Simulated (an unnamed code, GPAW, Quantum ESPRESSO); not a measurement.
## Bands by layer and vacuum level of the (001) face of ScSi2 (slab Sc3Si4)

Wanted: the bands by layer, the work function or ionisation potential, and valence spectra of the (001) face of ScSi2 (slab Sc3Si4).

Program: unnamed code, Quantum ESPRESSO 7.5 and GPAW 26.7.0. Level of theory: DFT, PBEsol, plane-wave PAW, default files, scalar-relativistic, in the first sound run; inputs show where later runs differ. Results are calculated unless marked as measured.

Report form: the programs' logs are mostly left out.

## Step 1: The starting structure

The cell holds 7 atoms: 3 Sc and 4 Si. Its edges and angles: a = 3.660 Å, b = 3.660 Å, c = 21.740 Å, α = 90.0°, β = 90.0°, γ = 120.0°. It derives from ScSi2. How the cell was made: not stoichiometric; both faces alike. Regions: L1, 1 atom (1 Sc); L2, 2 atoms (2 Si); L3, 1 atom (1 Sc); rest, 3 atoms (2 Si and 1 Sc). Vacuum lies along c.

## Step 2: Relaxation

The cut or typed positions aren't at rest, and spectra shift with geometry, so the relaxation comes first. 1 atoms are held to stand for the bulk.

Input file input.yaml:

```yaml
crystal:
  lattice:
    - [3.66, 0.0, 0.0]
    - [-1.83, 3.1696529779, 0.0]
    - [0.0, 0.0, 21.74]
  atoms:
    - { symbol: Sc, position: [0.0, 0.0, 0.678012879] }
    - { symbol: Si, position: [0.333333333, 0.666666667, 0.58900644] }
    - { symbol: Si, position: [0.666666667, 0.333333333, 0.58900644] }
    - { symbol: Sc, position: [0.0, 0.0, 0.5] }
    - { symbol: Si, position: [0.333333333, 0.666666667, 0.41099356] }
    - { symbol: Si, position: [0.666666667, 0.333333333, 0.41099356] }
    - { symbol: Sc, position: [0.0, 0.0, 0.321987121] }
kpoints:
  mp_grid: { grid: [12, 12, 1] }
scf:
  occupations: { method: fermi_dirac, width: 0.05 }
  n_extra_bands: 8
hamiltonian:
  xc: pbesol
  pseudopotentials: { kind: paw }
output:
  forces: true
  write_potential: true
  volumetric_format: []
relax:
  f_tol: 0.03
  max_steps: 45
  constraints: [{ sites: [3] }]
```

Command:

```
$ dft run input.yaml --threads 4 --pin off --max-ram 12288MiB --backend cpu --events-out ev --progress --plain --runs-dir out
```

Wall time 11 s (4 threads of Arm Neoverse V1, shared host); peak memory 0.68 GiB; 44 s of CPU time.

Step by step:

| step | energy less that of the first step (eV) | largest force component (eV/Å) |
| --- | --- | --- |
| 1 | 0.0000 | 0.9912 |
| 2 | -0.1884 | 0.1847 |
| 3 | -0.1936 | 0.1184 |
| 4 | -0.2011 | 0.0061 |

The run keeps the 24 symmetry operations that it works with, so distortions that break them were not tested.

The atoms that moved most (Å):

| atom | dx | dy | dz | length |
| --- | --- | --- | --- | --- |
| Sc1 | 0.000 | 0.000 | -0.222 | 0.222 |
| Sc7 | 0.000 | 0.000 | 0.222 | 0.222 |
| Si2 | 0.000 | 0.000 | -0.045 | 0.045 |
| Si3 | 0.000 | 0.000 | -0.045 | 0.045 |
| Si5 | 0.000 | 0.000 | 0.045 | 0.045 |
| Si6 | 0.000 | 0.000 | 0.045 | 0.045 |

Final coordinates:

```cif
data_structure
_symmetry_space_group_name_H-M 'P 1'
_symmetry_Int_Tables_number 1
_cell_length_a 3.6600
_cell_length_b 3.6600
_cell_length_c 21.7400
_cell_angle_alpha 90.000
_cell_angle_beta 90.000
_cell_angle_gamma 120.000
_cell_volume 252.20
loop_
_atom_site_label
_atom_site_type_symbol
_atom_site_fract_x
_atom_site_fract_y
_atom_site_fract_z
_atom_site_occupancy
Sc1 Sc 0.00000 0.00000 0.66780 1
Si2 Si 0.33333 0.66667 0.58694 1
Si3 Si 0.66667 0.33333 0.58694 1
Sc4 Sc 0.00000 0.00000 0.50000 1
Si5 Si 0.33333 0.66667 0.41306 1
Si6 Si 0.66667 0.33333 0.41306 1
Sc7 Sc 0.00000 0.00000 0.33220 1
```

This step gave:

| Quantity | Value |
| --- | --- |
| free energy | -8820.0529 eV |
| energy at zero smearing | -8820.0328 eV |
| smearing term TS | 0.04024 eV |
| Fermi energy | 3.345 eV |
| symmetry operations | 24 |
| work function, upper face | 3.889 eV |
| work function, lower face | 3.889 eV |

The relaxation ends 29 meV an atom lower, with a largest force component of 0.0061 eV/Å on the free atoms.

## Step 3: Layer-resolved bands, DOS and potential

The main run: bands along the zone's path, each state's share in the top and middle regions, the DOS and the planar potential.

Input file input.yaml:

```yaml
crystal:
  lattice:
    - [3.66, 0.0, 0.0]
    - [-1.83, 3.1696529779, 0.0]
    - [0.0, 0.0, 21.74]
  atoms:
    - { symbol: Sc, position: [0.0, 0.0, 0.6678015919] }
    - { symbol: Si, position: [0.3333333333, 0.6666666667, 0.5869382362] }
    - { symbol: Si, position: [0.6666666667, 0.3333333333, 0.5869382362] }
    - { symbol: Sc, position: [0.0, 0.0, 0.5] }
    - { symbol: Si, position: [0.3333333333, 0.6666666667, 0.4130617638] }
    - { symbol: Si, position: [0.6666666667, 0.3333333333, 0.4130617638] }
    - { symbol: Sc, position: [0.0, 0.0, 0.3321984081] }
kpoints:
  mp_grid: { grid: [12, 12, 1] }
scf:
  occupations: { method: fermi_dirac, width: 0.05 }
  n_extra_bands: 8
hamiltonian:
  xc: pbesol
  pseudopotentials: { kind: paw }
output:
  forces: true
  write_potential: true
  volumetric_format: []
  efg: { contact_densities: true }
  dos:
    projected: true
    de: 0.05
    e_range: [-30, 12]
    method: { smearing: { sigma: 0.15, scheme: gaussian } }
  eigenstates:
    kpoints:
      - [0.33333333, 0.33333333, 0.0]
      - [0.31666667, 0.31666667, 0.0]
      - [0.3, 0.3, 0.0]
      - [0.28333333, 0.28333333, 0.0]
      - [0.26666667, 0.26666667, 0.0]
      - [0.25, 0.25, 0.0]
      # [... 40 more points ...]
      - [0.36666667, 0.26666667, 0.0]
      - [0.35, 0.3, 0.0]
    e_range: [-8.0, 4.0]
    unfold:
      supercell_matrix: [[1, 0, 0], [0, 1, 0], [0, 0, 1]]
      layers:
        axis: 3
        edges: [0.148205, 0.434796, 0.434896, 0.565103, 0.565203, 0.851794]
```

It took 10 s on 4 threads; peak memory 0.7 GiB; 38 s of CPU time.

This step gave:

- zero of energy: Fermi level
- share of occupied states in no projected shell: 0.0124 of the occupied states in the window
- DOS at the Fermi level: 4.810 states/eV/cell
- work function, upper face: 3.888 eV
- work function, lower face: 3.888 eV

A(k,E), total over k along the path and E. Zero: Fermi level.

Ten even steps from '_' (0.0 eV⁻¹) to '@' (7.3 eV⁻¹), each cell a mean:
```
--::::::..__::++**==--::::::----==##****++--::::::--++==----
....----==------++##++::::::==####****::........::::........
**++==------::____..++######**--====::::::--++++++++**####**
==++**++++++++++----==--======++::______::::______::::..--==
____..::::--==##@@@@**######++++++----++--::::::::..__....__
________::------==++**++==++**++----::______________....____
________::------______..::......--++--______________..______
______::....::::::..__________......--==::________..________
__..::__....______..::::::::::::....::------::::==--::::..__
==..__::..____________________________..::------..______::==
..--==________________--++==______________..::____..::--::..
==::..::__________..==**++**++::__________..--++++==--::--++
__::..__::..____..====::__::======..__..::..__::::::::::..__
____....__..::::==::::______::::..==**==....::..____________
______....__..++--==__________--::::..--++**----..__________
________..::==..----::::::::::::--____..::..::::==..________
________..==::..--______________::......__________--________
______..--....++..________________==..____________..--______
__..::--..__..::::::__________..::::..______________..--..__
::::::______--______::::::::::______::________________..::::
::::______--________________________..::________________::::
________..::__________________________::..__________________
```
Columns: k along the path (Å⁻¹) from 0 to 2.71; rows upwards: E (eV) from -7.7 to 1.40.

A(k,E), top over k along the path and E. Zero: Fermi level.

Ten even steps from '_' (0.01 eV⁻¹) to '@' (2.79 eV⁻¹), each cell a mean:
```
--::::--..__::++##==--::::::--==++%%##++--::::::::--++==----
....----++==----++##++::::::==##%%**++..........::::........
%%##++====--::......++##****++--==--::::--==********##%%%%%%
++**##**++******========++====++::______::::______::::..==++
____..--::--++##@@%%**%%%%%%**++++====++--::::::::..__....__
________::::--::--++**==--==++++----::______________....____
________..::--::______..::..__..--==--______________..______
______::........::..____________....::==::________..________
__....__....______..::::::::::......::::------::==--::::..__
--..__..________________________________..::::--..______..--
..::::________________--++==______________....______..::::__
--......__________..==**++**++::__________..::------::..::--
__..____....____..====::__..======..__..::..__............__
____....__..::::==::::______::::..==**--..__....____________
________..__..++--==__________--::::..--++++----..__________
__________::==..::--::::::::::::--____......::::==..________
________..==::..--______________::......__________--________
______..==....==__________________==..____________..--______
__..::--..__..::....__________....::..______________..--..__
::::::______--______..........______::________________..::::
::::______::________________________..::________________::::
________..::__________________________::..__________________
```
Columns: k along the path (Å⁻¹) from 0 to 2.71; rows upwards: E (eV) from -7.7 to 1.40.

A(k,E), middle over k along the path and E. Zero: Fermi level.

Ten even steps from '0' (0.00 eV⁻¹) to '9' (1.87 eV⁻¹), each cell a mean:
```
431000342211311224487433224334
013211225532223456831112221000
111221000159995244221100001111
122223221242224620000000021011
001211359943334541122222210100
000023335466566432100000001100
000023550001321135300000001000
001312423100000122441000020000
023033000233333212454211322320
721420000000000000015433200137
267100000002320000000341123542
942310000035554100000269986579
142122001342024341013214455531
003301223220002214641142110000
000230153400000332135732100000
000024412322222330024122300000
000004412000000021230000030000
000131171000000016200000012000
001310124310001343100000001210
112000300134444100200000000111
220002000000000000120000000012
000012000000000000020000000000
```
Columns: k along the path (Å⁻¹) from 0 to 2.71; rows upwards: E (eV) from -7.7 to 1.40.

Peaks of A(k,E) at the labelled points: for each region the eleven nearest the zero at most, each over 6 % of that point's highest, and the highest may be left out; weight and spread sum the levels within three half widths or 0.3 eV, so near peaks share levels. Peaks of the spectral function, the first 40 of 75 rows:

| point | weight on | E (eV) | A (1/eV) | weight near the peak | rms spread of levels (eV) |
| --- | --- | --- | --- | --- | --- |
| K | total | -7.16 | 4.066 | 1 | 0 |
| K | total | -6.62 | 4.058 | 1 | 0 |
| K | total | -3.38 | 8.051 | 2 | 0 |
| K | total | -2.56 | 8.012 | 2 | 0 |
| K | total | 0.14 | 8.646 | 4 | 0.136 |
| K | total | 0.42 | 8.652 | 4 | 0.136 |
| K | total | 1.28 | 4.662 | 2 | 0.147 |
| K | top | -7.16 | 1.531 | 0.376 | 0 |
| K | top | -6.62 | 1.659 | 0.41 | 0 |
| K | top | -3.38 | 2.018 | 0.499 | 0 |
| K | top | -2.56 | 2.434 | 0.608 | 0 |
| K | top | 0.14 | 3.927 | 1.864 | 0.136 |
| K | top | 0.42 | 4.106 | 1.864 | 0.136 |
| K | top | 1.28 | 1.594 | 0.629 | 0.146 |
| K | middle | -7.16 | 0.999 | 0.247 | 0 |
| K | middle | -6.62 | 0.736 | 0.179 | 0 |
| K | middle | -3.38 | 4.013 | 1 | 0 |
| K | middle | -2.56 | 3.14 | 0.783 | 0 |
| K | middle | 0.14 | 0.79 | 0.272 | 0.127 |
| K | middle | 0.42 | 0.439 | 0.272 | 0.127 |
| K | middle | 1.28 | 1.471 | 0.74 | 0.145 |
| Γ | total | -6.72 | 3.946 | 1 | 0 |
| Γ | total | -5.1 | 3.994 | 1 | 0 |
| Γ | total | -3.38 | 8.281 | 2 | 0 |
| Γ | total | -2.96 | 8.231 | 2 | 0 |
| Γ | total | -2.14 | 4.168 | 1 | 0 |
| Γ | total | -1.04 | 8.227 | 2 | 0 |
| Γ | total | -0.48 | 5.329 | 3 | 0.103 |
| Γ | total | -0.28 | 9.089 | 4 | 0.16 |
| Γ | total | -0.04 | 5.253 | 3 | 0.11 |
| Γ | total | 0.5 | 10.27 | 3 | 0.04 |
| Γ | top | -6.72 | 1.049 | 0.265 | 0 |
| Γ | top | -5.1 | 1.441 | 0.361 | 0 |
| Γ | top | -3.38 | 2.996 | 0.719 | 0 |
| Γ | top | -2.96 | 3.491 | 0.854 | 0 |
| Γ | top | -2.14 | 1.44 | 0.343 | 0 |
| Γ | top | -1.04 | 2.618 | 0.629 | 0 |
| Γ | top | -0.48 | 2.323 | 1.343 | 0.102 |
| Γ | top | -0.28 | 4.07 | 1.789 | 0.159 |
| Γ | top | -0.04 | 2.308 | 1.35 | 0.11 |

The DOS has structure finer than the step of the table below, so its rows give means over 2 eV, whole bins alone (the curve runs from -30.0 to 1.12 eV). Peaks (eV: height): total -28.4: 35.4, -28.0: 20.2, 0.3: 7.53; Si 3p -4.8: 3.03, -4.3: 2.83, -3.8: 2.70, -3.3: 1.95; Sc 3d -1.8: 2.20, -1.0: 1.96, 0.3: 5.14; Si 3s -12.9: 0.904, -12.5: 0.940, -11.7: 0.813, -11.0: 1.37; Sc 4s -2.0: 0.308, -0.5: 1.75.

* holds the states left over by the projection beside any projected weight of its own. Table of DOS by E, zero at the Fermi level; means over each step; values in states/eV/cell:

| E (eV) | total | Si 3p | Sc 3d | Si 3s | Sc 4s | Sc 4p* | Sc 3p |
| --- | --- | --- | --- | --- | --- | --- | --- |
| -28 | 9.00 | 0.0983 | 0.00512 | 0.0154 | 0.00745 | 0 | 8.87 |
| -26 | 0 | 0 | 0 | 0 | 0 | 0 | 0 |
| -24 | 0 | 0 | 0 | 0 | 0 | 0 | 0 |
| -22 | 0 | 0 | 0 | 0 | 0 | 0 | 0 |
| -20 | 0 | 0 | 0 | 0 | 0 | 0 | 0 |
| -18 | 0 | 0 | 0 | 0 | 0 | 0 | 0 |
| -16 | 0 | 0 | 0 | 0 | 0 | 0 | 0 |
| -14 | 0.186 | 0.0134 | 0.00230 | 0.126 | 0.0419 | 0.00237 | 0 |
| -12 | 1.29 | 0.314 | 0.0701 | 0.783 | 0.0975 | 0.0261 | 0 |
| -10 | 0.934 | 0.377 | 0.0859 | 0.441 | 0.0146 | 0.0160 | 0 |
| -8 | 0.937 | 0.518 | 0.0875 | 0.307 | 0.0116 | 0.0129 | 0 |
| -6 | 1.95 | 1.48 | 0.184 | 0.155 | 0.106 | 0.0282 | 0 |
| -4 | 2.84 | 2.18 | 0.443 | 0.0414 | 0.112 | 0.0574 | 0 |
| -2 | 2.31 | 0.772 | 1.19 | 0.100 | 0.128 | 0.116 | 0 |
| 0 | 4.77 | 0.680 | 2.93 | 0.217 | 0.586 | 0.360 | 0 |

Sums over each group's atoms; a table of it gives point samples, which can step over narrow peaks. The DOS of the group by E, zero at the Fermi level; 7 of 13 lines; values in states/eV:

| E (eV) | layer 2: Si 3p | other layers: Si 3p | layer 1: Sc 3d | other layers: Sc 3d | layer 3: Sc 3d | layer 2: Si 3s | other layers: Si 3s |
| --- | --- | --- | --- | --- | --- | --- | --- |
| -29 | 5.2e-5 | 5.2e-5 | 0 | 0 | 1.9e-6 | 1.3e-5 | 1.3e-5 |
| -28 | 0.110 | 0.110 | 0.00172 | 0.00172 | 0.00590 | 0.0149 | 0.0149 |
| -27 | 0 | 0 | 0 | 0 | 0 | 0 | 0 |
| -26 | 0 | 0 | 0 | 0 | 0 | 0 | 0 |
| -25 | 0 | 0 | 0 | 0 | 0 | 0 | 0 |
| -24 | 0 | 0 | 0 | 0 | 0 | 0 | 0 |
| -23 | 0 | 0 | 0 | 0 | 0 | 0 | 0 |
| -22 | 0 | 0 | 0 | 0 | 0 | 0 | 0 |
| -21 | 0 | 0 | 0 | 0 | 0 | 0 | 0 |
| -20 | 0 | 0 | 0 | 0 | 0 | 0 | 0 |
| -19 | 0 | 0 | 0 | 0 | 0 | 0 | 0 |
| -18 | 0 | 0 | 0 | 0 | 0 | 0 | 0 |
| -17 | 0 | 0 | 0 | 0 | 0 | 0 | 0 |
| -16 | 0 | 0 | 0 | 0 | 0 | 0 | 0 |
| -15 | 0 | 0 | 0 | 0 | 0 | 0 | 0 |
| -14 | 4.5e-6 | 4.5e-6 | 0 | 0 | 3.8e-6 | 2.7e-4 | 2.7e-4 |
| -13 | 0.0550 | 0.0550 | 0.00572 | 0.00572 | 0.00656 | 0.355 | 0.355 |
| -12 | 0.151 | 0.151 | 0.0173 | 0.0173 | 0.0309 | 0.360 | 0.360 |
| -11 | 0.319 | 0.319 | 0.0468 | 0.0468 | 0.0874 | 0.577 | 0.577 |
| -10 | 0.0294 | 0.0294 | 0.00431 | 0.00431 | 0.00661 | 0.0380 | 0.0380 |
| -9 | 0.400 | 0.400 | 0.0349 | 0.0349 | 0.0491 | 0.272 | 0.272 |
| -8 | 0.208 | 0.208 | 0.0205 | 0.0205 | 0.0300 | 0.121 | 0.121 |
| -7 | 0.351 | 0.351 | 0.0285 | 0.0285 | 0.0486 | 0.110 | 0.110 |
| -6 | 0.837 | 0.837 | 0.0538 | 0.0538 | 0.0896 | 0.0857 | 0.0857 |
| -5 | 1.35 | 1.35 | 0.107 | 0.107 | 0.171 | 0.0672 | 0.0672 |
| -4 | 1.04 | 1.04 | 0.0961 | 0.0961 | 0.148 | 0.0112 | 0.0112 |
| -3 | 0.609 | 0.609 | 0.122 | 0.122 | 0.346 | 0.00123 | 0.00123 |
| -2 | 0.541 | 0.541 | 0.566 | 0.566 | 0.734 | 0.0918 | 0.0918 |
| -1 | 0.332 | 0.332 | 0.506 | 0.506 | 0.647 | 0.0756 | 0.0756 |
| 0 | 0.374 | 0.374 | 1.42 | 1.42 | 0.433 | 0.0977 | 0.0977 |
| 1 | 0.263 | 0.263 | 1.64 | 1.64 | 1.03 | 0.0595 | 0.0595 |

Simulated valence spectra by photon energy, shown to 13 eV, since a deeper line would dwarf them at some energies; the 100 % can be that line's tail at the edge; this run's widths, added to any smearing of the DOS itself: Gaussian 0.6 eV, Lorentzian 0.2 eV plus 0.08 an eV of depth. Table of intensity by binding energy, zero at the Fermi level; values in % of the maximum within 13 eV:

| binding energy (eV) | 21.2 eV | 100 eV | 1486.7 eV | 8047.8 eV | 9251.7 eV |
| --- | --- | --- | --- | --- | --- |
| -1.0 | 3.96 | 4.34 | 6.60 | 4.66 | 4.53 |
| -0.5 | 13.7 | 14.0 | 14.2 | 11.5 | 11.4 |
| 0.0 | 67.5 | 67.2 | 60.3 | 56.9 | 56.8 |
| 0.5 | 98.7 | 98.7 | 98.8 | 98.2 | 98.2 |
| 1.0 | 82.2 | 80.7 | 67.4 | 54.1 | 53.5 |
| 1.5 | 76.7 | 75.1 | 56.5 | 37.3 | 36.5 |
| 2.0 | 74.5 | 74.0 | 58.6 | 37.2 | 36.3 |
| 2.5 | 46.2 | 48.0 | 42.7 | 23.4 | 22.6 |
| 3.0 | 34.8 | 39.5 | 41.0 | 18.0 | 17.0 |
| 3.5 | 31.0 | 39.5 | 48.7 | 20.9 | 19.7 |
| 4.0 | 26.5 | 38.0 | 55.7 | 26.1 | 24.8 |
| 4.5 | 24.5 | 37.6 | 62.3 | 32.8 | 31.4 |
| 5.0 | 21.9 | 34.7 | 63.3 | 36.6 | 35.2 |
| 5.5 | 17.0 | 28.0 | 57.4 | 36.6 | 35.4 |
| 6.0 | 13.7 | 23.5 | 54.2 | 37.7 | 36.6 |
| 6.5 | 10.8 | 18.9 | 49.4 | 37.0 | 36.1 |
| 7.0 | 8.44 | 14.9 | 45.2 | 36.7 | 35.9 |
| 7.5 | 7.18 | 12.9 | 45.1 | 39.2 | 38.4 |
| 8.0 | 7.02 | 12.9 | 50.0 | 45.4 | 44.5 |
| 8.5 | 7.27 | 13.8 | 57.2 | 53.5 | 52.5 |
| 9.0 | 7.14 | 13.9 | 61.0 | 58.2 | 57.2 |
| 9.5 | 5.93 | 12.0 | 56.1 | 54.2 | 53.2 |
| 10.0 | 5.01 | 10.8 | 55.3 | 54.7 | 53.8 |
| 10.5 | 5.36 | 12.6 | 69.5 | 71.2 | 70.1 |
| 11.0 | 4.93 | 14.3 | 83.6 | 87.6 | 86.3 |
| 11.5 | - | 13.7 | 85.9 | 91.1 | 89.8 |
| 12.0 | - | 12.2 | 82.6 | 88.5 | 87.3 |
| 12.5 | - | 10.3 | 76.2 | 82.1 | 81.0 |

Maxima picked by a test of local sharpness, so broad peaks and shoulders can be missing; peaks within 0.45 eV of a curve's cut are left out. Valence peaks, by row:

| photon energy (eV) | binding energy (eV) | height (% of the maximum within 13 eV) | main shell | its share (%) |
| --- | --- | --- | --- | --- |
| 21.2 | 1.75 | 79.18 | Sc 3d | 96.39 |
| 21.2 | 0.4 | 100 | Sc 3d | 96.4 |
| 100 | 28.3 | 135.7 | Sc 3p | 99.48 |
| 100 | 11.1 | 14.38 | Si 3s | 41.8 |
| 100 | 8.8 | 14.1 | Si 3p | 36.17 |
| 100 | 3.25 | 39.98 | Sc 3d | 63.26 |
| 100 | 1.8 | 78.01 | Sc 3d | 86.59 |
| 100 | 0.4 | 100 | Sc 3d | 88.36 |
| 1487 | 28.25 | 1317 | Sc 3p | 99.84 |
| 1487 | 11.35 | 86.18 | Si 3s | 80.19 |
| 1487 | 8.95 | 61.11 | Si 3s | 70.36 |
| 1487 | 4.8 | 64.31 | Si 3p | 59.87 |
| 1487 | 1.85 | 60.26 | Sc 3d | 27.72 |
| 1487 | 0.45 | 100 | Sc 4s | 33.83 |
| 8048 | 28.25 | 570 | Sc 3p | 99.69 |
| 8048 | 11.4 | 91.15 | Si 3s | 90.25 |
| 8048 | 9 | 58.29 | Si 3s | 87.99 |
| 8048 | 5.95 | 37.69 | Si 3s | 57.6 |
| 8048 | 1.8 | 38.84 | Si 3s | 45.7 |
| 8048 | 0.45 | 100 | Sc 4s | 59.75 |
| 9252 | 28.25 | 514 | Sc 3p | 99.66 |
| 9252 | 11.4 | 89.86 | Si 3s | 90.62 |
| 9252 | 9 | 57.22 | Si 3s | 88.73 |
| 9252 | 6 | 36.57 | Si 3s | 59.23 |
| 9252 | 1.8 | 37.98 | Si 3s | 46.27 |
| 9252 | 0.45 | 100 | Sc 4s | 61.02 |

(Part 1 of 3 ends here.)

[Logs are printed without paths, hosts, clocks, repeated set-up lines and the standing remarks that a program may print on its own settings, such as how far it seeks lower states.]

[Hosts, paths, dates, database ids (printed as entryN), source tags and the programs' standing remarks are cut or masked in the printed files.]

[Maps of the electrostatic potential energy from the unnamed code leave out the sawtooth potential of an applied field or a dipole correction, so their vacuum need not be flat; work functions include it.]
